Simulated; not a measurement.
# Ga_Si (0) in a 72-atom cell of SiO2 (P3_121), part 2 of 2

Wanted: the geometry of Ga_Si at charge 0 in SiO2 (P3_121), and the states that it brings. We take a cell of 72 host atoms with 1 Si taken out and 1 Ga put in.

Plane-wave PAW DFT, r2SCAN; relaxation and single points of a defect supercell.

So far: Starting point; Geometry, r2SCAN.

### 3. Single point

Level of this step: plane-wave PAW DFT, r2SCAN; single point of a neutral defect supercell on the structure relaxed with r2SCAN; PAW set soft_1.

Defect states can disperse in a cell of this size, so the energy is taken again at a 2×2×2 shifted mesh, on the relaxed structure. This run also reports how far each state near the gap is spread, and the spin density at the nuclei.

The sampling is now a 2×2×2 shifted mesh.

Input file q0_M1.point/input.yaml:

```yaml
crystal:
  checkpoint: "../q0_M1.relax.run"
  host: checkpoint
basis:
  ecutwfc: 500
  xc_grid: 2
hamiltonian:
  xc: r2scan
  pseudopotentials: { kind: paw, paw: { folder: soft_1 } }
kpoints:
  mp_grid: { grid: [2, 2, 2], shift: [0.5, 0.5, 0.5] }
magnetization:
  spin_polarized: true
  initial_magnetization: 1
  spin_locking: { lock_magnetization: hard }
scf:
  occupations: { method: fermi_dirac, width: 0.01 }
  max_iter: 80
output:
  forces: true
  eigenvalues: true
  charged_corrections:
    epsilon: [2.49, 2.49, 2.52]
    static_epsilon: [4.64, 4.64, 4.86]
    defect_position: [0.265514, 0.265514, 0.5]
  eigenstates: { localisation: true }
  populations: true
  efg: {}
checkpoint:
  read: "../q0_M1.relax.run"
  write: "../q0_M1.point.run"
  compress: false
  write_wavefunctions: false
  write_every: 100000
```

On the command line:

```console
dft run input.yaml --threads 8 --pin off --max-ram 22609MiB --backend cpu --events-out ev --progress --plain --runs-dir out
```

Numbers of over 12 decimals in the logs are rounded to 6 here.

Output:

```text
[...]
crystal.checkpoint: the structure is that of <dir>, a `relax` run, at its step 8: its result, under r2scan at a charge of 0 e; 72 atoms read, 0 with a starting moment; crystal.structure_sha256 for this input is
[...]
Crystal: 72 atoms, lattice volume = 908.797 Å³
Basis set: ecut = 500 eV, 23025 PW (Γ), exchange–correlation on 144×144×160 points (8 copies of the dense FFT grid, shifted against one another)
Bands: 269, of which v1, the nominal top of the filled ones, is band 197 counted from 1 (196 counted from 0)
Symmetry: 1 space group operations
[...]
k-points: 4 of 8 (time reversal used)
[...]
Stability of the state it starts from, as read at its close in the collinear treatment: not read, because the mixer in use, unlike msr1, does not test its closes by its own steps (another_mixer); its run was given moments
Starting moments: Σ|m| = 1 μB on 72 of 72 sites; this step starts from the density that it was given
[...]
SCF iter  14: F=-45867.400004 eV  HF=-45867.400004 eV  |F-HF|=5.82e-11  |Δ(HF+E_count)|=   3.55e-9  Δρ=5.00e-7 (↑2.77e-7 ↓5.00e-7)  dr2=4.15e-9  dr2_τ=7.16e-11  dr2_m=3.40e-10  M=1.000 μB ∫|m|=1.159 μB  ethr=2.89e-12  ⟨swp⟩=2.5  Hψ=3764  notcnv=0
SCF 1 converged in 14 iterations: F = -45867.400004 eV  dr2 = 4.15e-9
[...]
this state was not tested for a lower state beside it, because the mixer in use, unlike msr1, does not test its closes by its own steps (another_mixer; see scf.mixing.algorithm and scf.lower_state_search)
SCF converged after 14 iterations
Magnetization: 1.0000 μB (197.0000 up, 196.0000 down)
Absolute magnetization: 1.1588 μB (∫|ρ↑−ρ↓|, with the PAW one-centre terms)
[...]
Per-site moments (μB) at R_I (Å): [(-9.505426787676176e-5, 0.666036), (-0.00153141, 0.663415), (-5.5136531801578735e-5, 0.664986), [... 69 left out ...]
Free energy (F): -45867.400004 eV
[...]
Internal energy: -45867.399752 eV  (E = F + TS)
E sigma→0 (E₀):  -45867.399878 eV
Entropy (-TS):   -0.000252 eV (-0.003 meV/atom)
Fermi energy:    2.259690 (↑ 5.492945, ↓ 2.259690) eV
[...]
--- Forces (eV/Å), atoms counted from 1 ---
  atom   1  Si    -0.00434851     0.00686493     0.00730899
  atom   2  Si    -0.03464759     0.01540554    -0.01188301
  [... 1 atom left out ...]
  atom   4  O      0.02114129    -0.01182612     0.00473674
  [... 4 atoms left out ...]
  atom   9  O      0.00011171    -0.00221775    -0.00758335
  atom  10  Ga     0.00574265     0.02264843     0.00802276
  [... 1 atom left out ...]
  atom  12  Si    -0.01073660    -0.02973289     0.01199752
  [... 1 atom left out ...]
  atom  14  O     -0.00372444    -0.00403550     0.01055508
  [... 1 atom left out ...]
  atom  16  O     -0.00936473     0.00148697    -0.01598367
  [... 13 atoms left out ...]
  atom  30  Si     0.01613043    -0.01265563    -0.00628928
  [... 1 atom left out ...]
  atom  32  O      0.00005676     0.00485703     0.00100908
  [... 5 atoms left out ...]
  atom  38  Si     0.00302603    -0.00771918     0.02012341
  [... 34 atoms left out ...]
  max |Σ_I F_I| component: 6.98e-4 eV/Å
--- PAW observables at the nuclei: V_zz in 10²¹ V/m², potentials from the cell's mean, atoms counted from 1 ---
  [... 2 lines on atoms farther from the defect left out ...]
  atom   2  Si V_zz =    -1.260501   η = 0.1710   by run symmetry: allowed
            electrostatic potential = -1354.359033 V   contact ρ = 12845.556142 e/Å³   contact ρ_s (e/Å³): all electrons -0.098398, valence -0.095553
  [... 2 lines on atoms farther from the defect left out ...]
  atom   4  O  V_zz =    -5.918935   η = 0.6965   by run symmetry: allowed
[...]
atom   9  O  V_zz =    +6.358089   η = 0.6793   by run symmetry: allowed
[...]
atom  10  Ga V_zz =    -1.848390   η = 0.6176   by run symmetry: allowed
[...]
atom  12  Si V_zz =    -1.241199   η = 0.1986   by run symmetry: allowed
[...]
atom  14  O  V_zz =    +6.328065   η = 0.6874   by run symmetry: allowed
[...]
atom  16  O  V_zz =    -5.881937   η = 0.7103   by run symmetry: allowed
[...]
atom  30  Si V_zz =    -1.197079   η = 0.8468   by run symmetry: allowed
[...]
atom  32  O  V_zz =    +8.732418   η = 0.1610   by run symmetry: allowed
[...]
atom  38  Si V_zz =    -1.204365   η = 0.8162   by run symmetry: allowed
[...]
--- Band table (eV; the first three rows and the last of 8) ---
[...]
[... further k-points left out ...]
--- Löwdin populations: 72 sites ---
  site symbol       q [e]    m [muB]
     0     Si      2.1972    -0.0006
     1     Si      2.2115    -0.0107
  [... 1 atom left out ...]
     3      O      6.6999     0.2247
  [... 4 atoms left out ...]
     8      O      6.7300     0.1579
     9     Ga     11.7725    -0.0276
  [... 1 atom left out ...]
    11     Si      2.2117    -0.0106
  [... 1 atom left out ...]
    13      O      6.7296     0.1588
  [... 1 atom left out ...]
    15      O      6.7001     0.2241
  [... 13 atoms left out ...]
    29     Si      2.2150    -0.0089
  [... 1 atom left out ...]
    31      O      6.7818     0.0160
  [... 5 atoms left out ...]
    37     Si      2.2149    -0.0089
  [... 34 atoms left out ...]
  spilling = 0.012987 (of n_electrons = 393.000000)
```

Wall time 3 min (8 threads of Arm Neoverse V2, shared host); peak memory 10 GiB; 22 min of CPU time.

Under r2SCAN at a 2×2×2 shifted mesh the largest force component on this structure is 0.03 eV/Å.

States next to the filling edge at the first k-point, on the run's own zero (eigenstates.tsv). The participation number counts the atoms that a state is spread over, of 72; bands count from 0.

```
spin  band  energy (eV)  occupation  participation  largest share on  share
down   190        1.909        1.00           34.4               O68   0.07
down   191        1.942        1.00           32.8               O24   0.06
down   192        1.970        1.00           38.0               O58   0.05
down   193        2.064        1.00           15.5                O4   0.16
down   194        2.167        1.00           11.3               O14   0.21
down   195        2.193        1.00           11.1                O9   0.22
down   196        2.324        0.00            8.5               O16   0.19
down   197        9.377        0.00           47.7              Ga10   0.07
down   198        9.993        0.00           35.8              Ga10   0.10
down   199       10.229        0.00           56.4               O49   0.03
down   200       10.366        0.00           55.9                O5   0.04
  up   191        1.880        1.00           33.8               O25   0.07
  up   192        1.902        1.00           37.3               O70   0.07
  up   193        1.940        1.00           40.3               O49   0.05
  up   194        1.951        1.00           36.9               O69   0.05
  up   195        2.001        1.00           32.6               O14   0.08
  up   196        2.014        1.00           37.8                O9   0.07
  up   197        9.348        0.00           43.0              Ga10   0.08
  up   198        9.959        0.00           36.0              Ga10   0.10
  up   199       10.219        0.00           56.4               O49   0.03
  up   200       10.350        0.00           55.3                O5   0.04
  up   201       10.772        0.00           51.1              Ga10   0.05
```

Under r2SCAN at the first k-point of a 2×2×2 shifted mesh, the highest filled state is spin down, spread over 11 of 72 atoms, and the lowest empty one, 0.13 eV above it, is spin down, spread over 8 of 72 atoms.

Löwdin populations of the atoms near the centre, and their excess over far atoms of the same element, which can also hold differences between inequivalent host sites (the log counts sites from 0):

```
atom  distance from the centre (Å)  electrons  excess
Ga10                          0.11     11.773       -
  O4                          1.76      6.700  -0.090
 O16                          1.76      6.700  -0.090
  O9                          1.86      6.730  -0.060
 O14                          1.86      6.730  -0.060
Si12                          3.08      2.212   0.013
 Si2                          3.09      2.212   0.013
Si38                          3.17      2.215   0.016
```

The largest moments in the atoms' spheres: O4 0.16, O16 0.16, O14 0.11, O9 0.11, O6 0.03, O17 0.03 μB.

Isotropic hyperfine couplings from the contact spin densities (Fermi contact term with core polarisation, no dipolar part), the largest:

```
atom  isotope  distance from the centre (Å)  contact spin density (e/Å³)  A (MHz)
Ga10     69Ga                          0.11                       -0.636   -101.5
 O16      17O                          1.76                        0.187    -16.8
  O4      17O                          1.76                        0.187    -16.8
 Si2     29Si                          3.09                      -0.0984     13.0
Si12     29Si                          3.08                      -0.0975     12.8
 O14      17O                          1.86                        0.121    -10.9
  O9      17O                          1.86                        0.120    -10.8
Si30     29Si                          3.17                      -0.0799     10.5
Si38     29Si                          3.17                      -0.0796     10.5
  O6      17O                          3.94                       0.0250     -2.2
```

From the caveats of place-levels on the r2SCAN run of this state at a 2×2×2 shifted mesh, each cut to its opening words:

- charge 0 (1 μB): its displacements don't fall off away from the defect: farther atoms stand 0.045 Å off the host's places
- charge 0 (1 μB): flagged: stability check not made

### 4. Summary of results

```json
{
 "charge": "0",
 "total moment": "1.00 μB, locked in the input",
 "energy gained in the first finished relaxation of this state as set up": "5.47 eV, from the randomly displaced start",
 "largest displacement from the ideal sites": "0.29 Å",
 "neighbours of Ga10": "O 1.80, O 1.80, O 1.82, O 1.82, Si 3.14, Si 3.14, Si 3.14, Si 3.14 Å",
 "move of Ga10 off its site": "0.10 Å",
 "highest filled state at the first k-point": "spin down, spread over 11 of 72 atoms",
 "lowest empty state at the first k-point": "0.13 eV above it, spin down, spread over 8 of 72 atoms",
 "largest moment in an atom's sphere": "0.16 μB on O4; 1 other comes within a tenth of that",
 "largest contact hyperfine coupling": "-101 MHz (69Ga, Ga10)"
}
```

In words: At charge 0 the cell relaxes by 5.47 eV from its start (a figure that depends in part on that start) in its first finished relaxation; after the last one (r2SCAN) atoms stand up to 0.29 Å from the ideal sites; at the first k-point the highest filled state is spread over 11 of 72 atoms and the lowest empty one lies 0.13 eV above it. place-levels (r2SCAN) holds charge 0 at 1 μB, and puts (+1/0) at 0.00 eV (with band filling) and (0/−1) at 0.78 eV above the valence top, with a gap of 6.60 eV. The energy fell by 5.472 eV from the randomly displaced start; against the sites as typed, O14 ends farthest off, by 0.29 Å, once the mean shift is taken out. Limits: r2SCAN makes the gap too small and tends to spread out bound carriers.

[Logs are printed without paths, hosts, clocks, repeated set-up lines and the standing remarks that a program may print on its own settings, such as how far it seeks lower states.]

[Hosts, paths, dates, database ids (printed as entryN), source tags and the programs' standing remarks are cut or masked in the printed files.]

[A defect's name tells the site on which it was built; relaxed atoms can leave that site.]

[For some hosts the program warned that the k-mesh of the response run may be too coarse for force constants and the static dielectric constant; such warnings are not shown here.]
